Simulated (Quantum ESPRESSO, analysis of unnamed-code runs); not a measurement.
# Calculated records

## NaF (Fm-3m):H_i (+1), modes by finite differences (Quantum ESPRESSO)

The cell holds 55 atoms: 27 Na, 27 F and 1 H. Its edges and angles: a = 9.853 Å, b = 9.853 Å, c = 9.853 Å, α = 60.0°, β = 60.0°, γ = 60.0°. It derives from NaF. Nearest the centre at fractional (0.417, 0.583, 0.583): F28 at 0.89 Å, H55 at 1.14 Å, Na35 at 1.47 Å, F16 at 2.11 Å, F34 at 2.57 Å, F12 at 2.57 Å, Na51 at 2.64 Å, Na29 at 2.64 Å. The cell carries charge +1.

```yaml
method: Quantum ESPRESSO plane-wave DFT, PBEsol, GBRV 1.5 PBEsol potentials; relaxation of all atoms of a defect supercell at fixed charge in a uniform background (and 2 further levels or steps)
program: Quantum ESPRESSO 7.5 and analysis of the unnamed code runs 0.2.0
settings_of_one_run: cutoff 612.256 eV, 224 bands, valence Na: 9.0, F: 7.0, H: 1.0 e, potential kinds Na: us, F: us, H: us
cost: 31 runs, 28 min in all on 4 MPI ranks of Arm Neoverse V1, shared host (the runs of this entry)
notes: The cell carries charge +1 in a uniform background. Limits: harmonic modes at zero temperature, one cell at the zone centre, and PBEsol’s own bond lengths, which move frequencies by a few per cent; hydrogen in a bridge or a short hydrogen bond is strongly anharmonic, and modes on the outer displaced atoms depend on the cut.
atoms_displaced: 5
highest_modes: 1736, 1545, 1080, 618 cm⁻¹
highest_mode_lies_on: H55, share 0.97
```

The highest mode lies at 1736 cm⁻¹, with a share of 0.97 on H55. In the relaxed cell the nearest neighbours of H55 are F28 at 1.15 Å, F16 at 1.15 Å and Na33 at 2.05 Å.

[Logs are printed without paths, hosts, clocks, repeated set-up lines and the standing remarks that a program may print on its own settings, such as how far it seeks lower states.]

[Hosts, paths, dates, database ids (printed as entryN), source tags and the programs' standing remarks are cut or masked in the printed files.]
